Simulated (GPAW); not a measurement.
Computed results, one entry a study.

**A 7-layer slab of Pb(111): simulated STM images**

The cell holds 7 atoms: 7 Pb. Cell: a = 3.500 Å, b = 3.500 Å, c = 35.147 Å, α = 90.0°, β = 90.0°, γ = 60.0°. Vacuum lies along c.

```
Pb
1.0
     3.50018    0.00000    0.00000
     1.75009    3.03124    0.00000
     0.00000    0.00000   35.14730
Pb
7
Direct
  0.00000 0.00000 0.25607
  0.33333 0.33333 0.33738
  0.66667 0.66667 0.41869
  0.00000 0.00000 0.50218
  0.33333 0.33333 0.58562
  0.66667 0.66667 0.66895
  0.00000 0.00000 0.74817
```

```yaml
method: GPAW, PAW setups; slab in vacuum (and 1 further level or step)
program: GPAW 26.7.0
settings_of_one_run: mode pw, cutoff 400 eV, PBE, k mesh (10, 10), fermi-dirac smearing, smearing width 0.1 eV, nbands 200, dipole on, probe 6.8 Å, height 3.5 Å, STM (-1, 1) V
cost: 3 runs, 1.7 h in all on 1 thread of Intel Xeon Platinum 8259CL at 2.50GHz (Skylake/Cascade Lake), shared host (the runs of this entry)
notes: The images are of Tersoff-Hamann type: an s-wave tip, no tip-sample forces, heights closer than in a microscope. The in-plane lattice was kept as typed, which isn’t the functional’s own and leaves some strain; spin-orbit coupling and temperature are left out.
work_function_upper_and_lower_face: 3.728 and 3.700 eV
dipole_along_the_normal: -0.0011 e Å, near the numerical noise
corrugation_at_minus_1_v: 0.113 Å
corrugation_at_1_v: 0.137 Å
```

The corrugation at constant current is largest at 1 V, where the tip height varies by 0.14 Å over the cell. Negative sample bias images filled states, positive bias empty ones. The measured value for polycrystalline Pb, which weights the faces of low work function, is 4.25 eV (as compiled in "Anisotropic work function of elemental crystals", 2019, arxiv:1902.07811); the relaxed upper face lies 0.52 eV under it with PBE. Measured work functions scatter by a tenth of an eV or more between methods.

[Logs are printed without paths, hosts, clocks, repeated set-up lines and the standing remarks that a program may print on its own settings, such as how far it seeks lower states.]

[Hosts, paths, dates, database ids (printed as entryN), source tags and the programs' standing remarks are cut or masked in the printed files.]
